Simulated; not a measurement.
## Lu_Zn in ZnCl2 (I-42d): charge-transition levels and formation energies

Wanted: the transition levels of a substitutional impurity in ZnCl2 (I-42d), from a cell of 72 host atoms with 1 Zn taken out and 1 Lu put in.

Calculated with an electronic-structure code; place-levels on PBEsol runs: charge-transition levels and formation energies with image-charge correction and potential alignment at the atomic sites.

## 1. The structure

The cell holds 72 atoms: 23 Zn, 48 Cl and 1 Lu. Its edges and angles: a = 12.697 Å, b = 12.697 Å, c = 19.045 Å, α = 127.7°, β = 127.7°, γ = 77.2°. It derives from ZnCl2 (space group I-42d). Nearest the centre at fractional (0.375, 0.625, 0.500): Lu25 at 0.00 Å, Cl28 at 2.27 Å, Cl63 at 2.27 Å, Cl11 at 2.27 Å, Cl30 at 2.27 Å, Zn50 at 3.74 Å, Zn26 at 3.74 Å, Zn62 at 3.74 Å.

Screening for the image-charge correction: ε∞ = (2.95, 2.95, 3.06), ε0 = (4.67, 4.67, 6.19), computed on the host (DFPT, PBEsol).

The cell's shortest repeat is 12.7 Å.

## 2. Charge states

A transition level is the Fermi level at which two charge states cost the same, so each charge needs its own total energy, at its own relaxed structure.

Each atom starts 0.03 Å or so off its site in a random direction. Forces are taken at one point at (¼, ¼, ¼). The cell holds 1 electron fewer than the neutral one, with a uniform background that keeps it neutral on the whole.

One of the inputs; charge, spin and start change from state to state.

qp1.relax/input.yaml

```yaml
crystal:
  lattice:
    - [-5.59994507, 5.59994507, 9.92403999]
    - [5.59994507, -5.59994507, 9.92403999]
    - [8.3999176, 8.3999176, -14.88605998]
  atoms:
    - { symbol: Zn, position: [0.375, 0.125, 0.16666667] }
    - { symbol: Zn, position: [0.0, 0.0, 0.0] }
[... 1 atom line left out ...]
    - { symbol: Cl, position: [0.4375, 0.17664245, 0.32609497] }
[... 1 atom line left out ...]
    - { symbol: Cl, position: [0.32335755, 0.3125, 0.17390503] }
[... 4 atom lines left out ...]
    - { symbol: Cl, position: [0.1875, 0.44835755, 0.3405717] }
    - { symbol: Cl, position: [0.32335755, 0.3125, 0.50723837] }
[... 8 atom lines left out ...]
    - { symbol: Cl, position: [0.05164245, 0.5625, 0.1594283] }
    - { symbol: Cl, position: [0.4375, 0.67664245, 0.32609497] }
[... 2 atom lines left out ...]
    - { symbol: Lu, position: [0.375, 0.625, 0.5] }
    - { symbol: Zn, position: [0.0, 0.5, 0.33333333] }
    - { symbol: Cl, position: [0.05164245, 0.5625, 0.49276163] }
    - { symbol: Cl, position: [0.4375, 0.67664245, 0.6594283] }
[... 1 atom line left out ...]
    - { symbol: Cl, position: [0.32335755, 0.8125, 0.50723837] }
[... 4 atom lines left out ...]
    - { symbol: Cl, position: [0.1875, 0.94835755, 0.67390503] }
[... 14 atom lines left out ...]
    - { symbol: Zn, position: [0.5, 0.0, 0.66666667] }
    - { symbol: Cl, position: [0.55164245, 0.0625, 0.82609497] }
[... 1 atom line left out ...]
    - { symbol: Cl, position: [0.6875, 0.44835755, 0.67390503] }
[... 4 atom lines left out ...]
    - { symbol: Cl, position: [0.9375, 0.67664245, 0.32609497] }
[... 3 atom lines left out ...]
    - { symbol: Zn, position: [0.5, 0.5, 0.33333333] }
    - { symbol: Cl, position: [0.55164245, 0.5625, 0.49276163] }
[... 4 atom lines left out ...]
    - { symbol: Zn, position: [0.5, 0.5, 0.66666667] }
[... 2 atom lines left out ...]
    - { symbol: Cl, position: [0.6875, 0.94835755, 0.67390503] }
    - { symbol: Cl, position: [0.82335755, 0.8125, 0.8405717] }
  host:
    repeats: [2, 2, 3]
    atoms:
      - { symbol: Zn, position: [0.75, 0.25, 0.5] }
      - { symbol: Zn, position: [0.0, 0.0, 0.0] }
      - { symbol: Cl, position: [0.1032849, 0.125, 0.4782849] }
      - { symbol: Cl, position: [0.875, 0.3532849, 0.9782849] }
      - { symbol: Cl, position: [0.375, 0.8967151, 0.0217151] }
      - { symbol: Cl, position: [0.6467151, 0.625, 0.5217151] }
total_charge: 1
basis:
  ecutwfc: 420
  xc_grid: 2
hamiltonian:
  xc: pbesol
kpoints:
  mp_grid: { grid: [1, 1, 1], shift: [0.25, 0.25, 0.25] }
scf:
  occupations: { method: fixed }
  max_iter: 100
output:
  forces: true
  charged_corrections:
    epsilon: [2.95, 2.95, 3.06]
    static_epsilon: [4.67, 4.67, 6.19]
    defect_position: [0.375, 0.625, 0.5]
relax:
  f_tol: 0.02
  max_steps: 80
  random_displacement: { amplitude: 0.03, seed: 6409 }
checkpoint:
  write: "../qp1.relax.run"
  compress: false
  write_wavefunctions: true
  write_every: 100000
```

Run with:

```bash
$ dft run input.yaml --threads 4 --pin off --max-ram 6594MiB --backend cpu --events-out ev --progress --plain --runs-dir out
```

The run of this state that the levels use, under PBEsol:

qp1.point/input.yaml

```yaml
crystal:
  checkpoint: "../qp1.relax.run"
  host: checkpoint
total_charge: 1
basis:
  ecutwfc: 420
  xc_grid: 2
hamiltonian:
  xc: pbesol
kpoints:
  mp_grid: { grid: [1, 1, 1], shift: [0.25, 0.25, 0.25] }
scf:
  occupations: { method: fixed }
  max_iter: 100
output:
  forces: true
  eigenvalues: true
  charged_corrections:
    epsilon: [2.95, 2.95, 3.06]
    static_epsilon: [4.67, 4.67, 6.19]
    defect_position: [0.375, 0.625, 0.5]
  eigenstates: { localisation: true }
  populations: true
  band_densities: [{ bands: [v1, v1] }, { bands: [c1, c1] }]
  write_density: true
  write_potential: true
  volumetric_format: npy
checkpoint:
  read: "../qp1.relax.run"
  write: "../qp1.point.run"
  compress: false
  write_wavefunctions: false
  write_every: 100000
```

Relaxations under PBEsol at one point at (¼, ¼, ¼); times on 4 threads of Arm Neoverse V2, shared host:

```
charge  moment (μB)  occupations    outcome  steps  largest displacement against the far atoms (Å)     time
     0            1        fixed  converged     17                                            0.82   23 min
    +1            0        fixed  converged      5                                            0.28  3.5 min
```

Single points under PBEsol at one point at (¼, ¼, ¼); times on 4 threads of Arm Neoverse V2, shared host:

```
charge  moment (μB)  occupations    outcome  time
     0            1        fixed  converged  92 s
    +1            0        fixed  converged  41 s
```

Distances (Å) from Lu25 to the nearest atoms after relaxation with PBEsol:

```
charge  moment (μB)       1.       2.       3.       4.       5.       6.
     0            1  Cl 2.42  Cl 2.49  Cl 2.51  Cl 2.54  Zn 3.01  Cl 3.93
    +1            0  Cl 2.45  Cl 2.45  Cl 2.45  Cl 2.45  Zn 3.99  Zn 3.99
```

## 3. place-levels, PBEsol

A charged cell interacts with its images and the background, and its potential has another zero than the host's. place-levels removes the first by a point-charge model, screened by the static dielectric constant since the ions have relaxed around the charge, and the second by comparing potentials at atoms far from the defect.

The host is a run of the defect-free crystal in the same cutoffs, grids and k-points, so that basis and sampling errors cancel in part in the differences. The host is run in a cell of 18 atoms on a matching mesh. Its band edges are searched through the zone by a band path, so the gap is smaller than, or equal to, that on the mesh. Chemical potentials are energies per atom of Zn (hcp) and Lu (hcp), run with the same functional and cutoff.

levels.point.yaml

```yaml
host:
  run: host.point.run
states: [q0_M1.point.run, qp1.point.run]
geometry_from:
  q0_M1.point.run: q0_M1.relax.run
  qp1.point.run: qp1.relax.run
  host.point.run: host.relax.run
chemical_potentials:
  Zn:
    energy: -3280.903852
    dataset: "<sha256 of the dataset>"
  Lu:
    energy: -14611.483177
    dataset: <sha256 of the dataset>
```

Run with:

```bash
$ dft place-levels levels.point.yaml -- --threads 4 --pin off --max-ram 6594MiB
```

Numbers of over 12 decimals in the logs are rounded to 6 here.

The program printed:

```text
(+1/0) 3.740 eV above the valence edge, 0.325 eV under the conduction edge
formation energy of charge +1: -4.884 eV with the Fermi level at the valence edge
formation energy of charge 0: -1.143 eV with the Fermi level at the valence edge
  edges by pbesol, gap 4.065 eV; the host is sampled to repeats of 15.84 Å
  the defect's cells are sampled to repeats of 15.84 Å, like sampling
  charge +1: -141077.7858 eV with its correction of +0.469 eV, at epsilon [4.67, 4.67, 6.19], aligned at sites: +0.1434 eV, mean over 35 atomic sites at or beyond 6.35 Å from the defect at [0.3750, 0.6250, 0.5000], with +0.000000 for the charge's moments and [...]
  charge 0: +0.012 eV for its dipole among its images, +0.000 omitted
  of states[1] (qp1.point.run): how wide its charge is, is not read beside other atoms or cores, and a band state would take no correction. [...]
  of states[0] (q0_M1.point.run): its displacements don't fall off away from the defect: farther atoms stand 0.046 Å off the host's places. [...]
```

Run time: 0.13 s. Hardware: 4 threads of Arm Neoverse V2, shared host.

Levels between the charges placed, in eV above the valence top:

```
        gap (eV)  (+1/0)
PBEsol      4.07    3.74
```

Corrections by state:

| charge | moment (μB) | image terms and alignment (eV) | band filling (eV) | ε used | over the lowest of its charge, as the program ranks them, band filling apart (eV) |
| --- | --- | --- | --- | --- | --- |
| +1 | 0.0 | 0.469 | - | principal values (4.67, 4.67, 6.19) | 0.000 |
| 0 | 1.0 | 0.012 | - | - | 0.000 |

From the program's caveats on the states, each cut to its opening words:

- charge +1: how wide its charge is, is not read beside other atoms or cores, and a band state would take no correction
- charge +1: its displacements don't fall off away from the defect: farther atoms stand 0.031 Å off the host's places
- charge 0 (1 μB): its displacements don't fall off away from the defect: farther atoms stand 0.046 Å off the host's places
- charge 0 (1 μB): flagged: stability check not made

The host's formation energy from the elements is -1.186 eV per atom; it sets how far the chemical potentials can move.

Limit set by the element alone; other compounds of these elements are not counted. Chemical potentials from the elements' reference states: Cl 0.00 eV, Zn -3.56 eV, Lu 0.00 eV. Formation energies (Cl-rich), with the Fermi level at the valence top and at the conduction bottom (gap 4.07 eV):

```csv
charge,at valence top (eV),at conduction bottom (eV),correction included (eV)
+1,-8.44,-4.38,0.47
0,-4.70,-4.70,0.01
```

```json
{"Fermi level (eV)": "0.00", "lowest formation energy (eV)": "-8.44"}
{"Fermi level (eV)": "0.37", "lowest formation energy (eV)": "-8.07"}
{"Fermi level (eV)": "0.74", "lowest formation energy (eV)": "-7.70"}
{"Fermi level (eV)": "1.11", "lowest formation energy (eV)": "-7.33"}
{"Fermi level (eV)": "1.48", "lowest formation energy (eV)": "-6.96"}
{"Fermi level (eV)": "1.85", "lowest formation energy (eV)": "-6.59"}
{"Fermi level (eV)": "2.22", "lowest formation energy (eV)": "-6.22"}
{"Fermi level (eV)": "2.59", "lowest formation energy (eV)": "-5.85"}
{"Fermi level (eV)": "2.96", "lowest formation energy (eV)": "-5.48"}
{"Fermi level (eV)": "3.33", "lowest formation energy (eV)": "-5.11"}
{"Fermi level (eV)": "3.70", "lowest formation energy (eV)": "-4.74"}
{"Fermi level (eV)": "4.07", "lowest formation energy (eV)": "-4.70"}
```

Limit set by the element alone; other compounds of these elements are not counted. Chemical potentials from the elements' reference states: Zn 0.00 eV, Cl -1.78 eV, Lu 0.00 eV. Formation energies (Zn-rich), with the Fermi level at the valence top and at the conduction bottom (gap 4.07 eV):

```
charge  at valence top (eV)  at conduction bottom (eV)  correction included (eV)
    +1                -4.88                      -0.82                      0.47
     0                -1.14                      -1.14                      0.01
```

Fermi level (eV), lowest formation energy (eV) and a bar from the least value:
```
     0.00      -4.88 
     0.37      -4.51 ###
     0.74      -4.15 ######
     1.11      -3.78 #########
     1.48      -3.41 ############
     1.85      -3.04 ###############
     2.22      -2.66 ##################
     2.59      -2.30 #####################
     2.96      -1.93 ########################
     3.33      -1.56 ###########################
     3.70      -1.19 ##############################
     4.07      -1.14 ##############################
```

## 4. A changed set-up

In this try the input is made faulty on purpose, to show what that does.

Another version of the file is tried.

levels.try0.yaml is levels.point.yaml with these lines changed:

```diff
+defect_position:
+  qp1.point.run: [0.625, 0.875, 0.75]
```

Run with:

```bash
$ dft place-levels levels.try0.yaml -- --threads 4 --pin off --max-ram 6594MiB
```

The program printed:

```text
Error: states: the alignment at the far atoms does not stand for every charged run (states[1] (qp1.point.run): no potential alignment: what the cell's atoms and the host's sites leave over but for strayed atoms and the sites that these left (strays included: [...]
```

The job ended after 0.12 s (4 threads of Arm Neoverse V2, shared host).

The change: the charge placed away from the defect.

No levels were formed: the file was rejected.

## 5. Results

| Property | Result |
| --- | --- |
| gap of the host | 4.07 eV (PBEsol) |
| level (plus 1/0) | 3.74 eV above the valence top |
| lowest of the charges placed, just above the valence top (0.02 eV) | +1 |
| lowest of the charges placed, just below the conduction bottom (0.02 eV) | 0 |
| lowest formation energy at mid-gap of the charges run, Cl-rich | -6.41 eV |
| lowest formation energy at mid-gap of the charges run, Zn-rich | -2.85 eV |

What this shows: Of the charges placed (0 and +1), the lowest changes at 3.74 eV (+1/0) above the valence top, in a gap of 4.07 eV. (+1/0) lies nearer to a band edge than the share of the finite-size correction in it (0.46 eV), and that correction holds for a localised charge alone. Charges above +1 and below 0 were not placed, so these runs say nothing of levels that involve them. States placed: +1 at 0 μB; 0 at 1 μB. Other spin states or structures, where not listed, weren't placed. Lu is taken at its element; compounds, which aren't counted here, bound the chemical potentials and would shift these formation energies. The lowest formation energy (Cl-rich and Zn-rich) is negative across the gap, so the defect would form by itself: these chemical potentials lie beyond what competing compounds allow, or the host is unstable against it. What this leaves open: one k-point off the zone centre stands for the whole zone; PBEsol makes the gap too small and tends to spread out bound carriers; where a gas molecule sets a chemical potential or the host's formation energy, its binding is uncorrected; spin–orbit coupling, which can matter with heavy atoms, is left out.

[Logs are printed without paths, hosts, clocks, repeated set-up lines and the standing remarks that a program may print on its own settings, such as how far it seeks lower states.]

[Hosts, paths, dates, database ids (printed as entryN), source tags and the programs' standing remarks are cut or masked in the printed files.]

[Where a table of states has a column of steps, it counts the stored structures, which are thinned; the runs took as many ionic steps or more.]

[A defect's name tells the site on which it was built; relaxed atoms can leave that site.]

[For some hosts the program warned that the k-mesh of the response run may be too coarse for force constants and the static dielectric constant; such warnings are not shown here.]
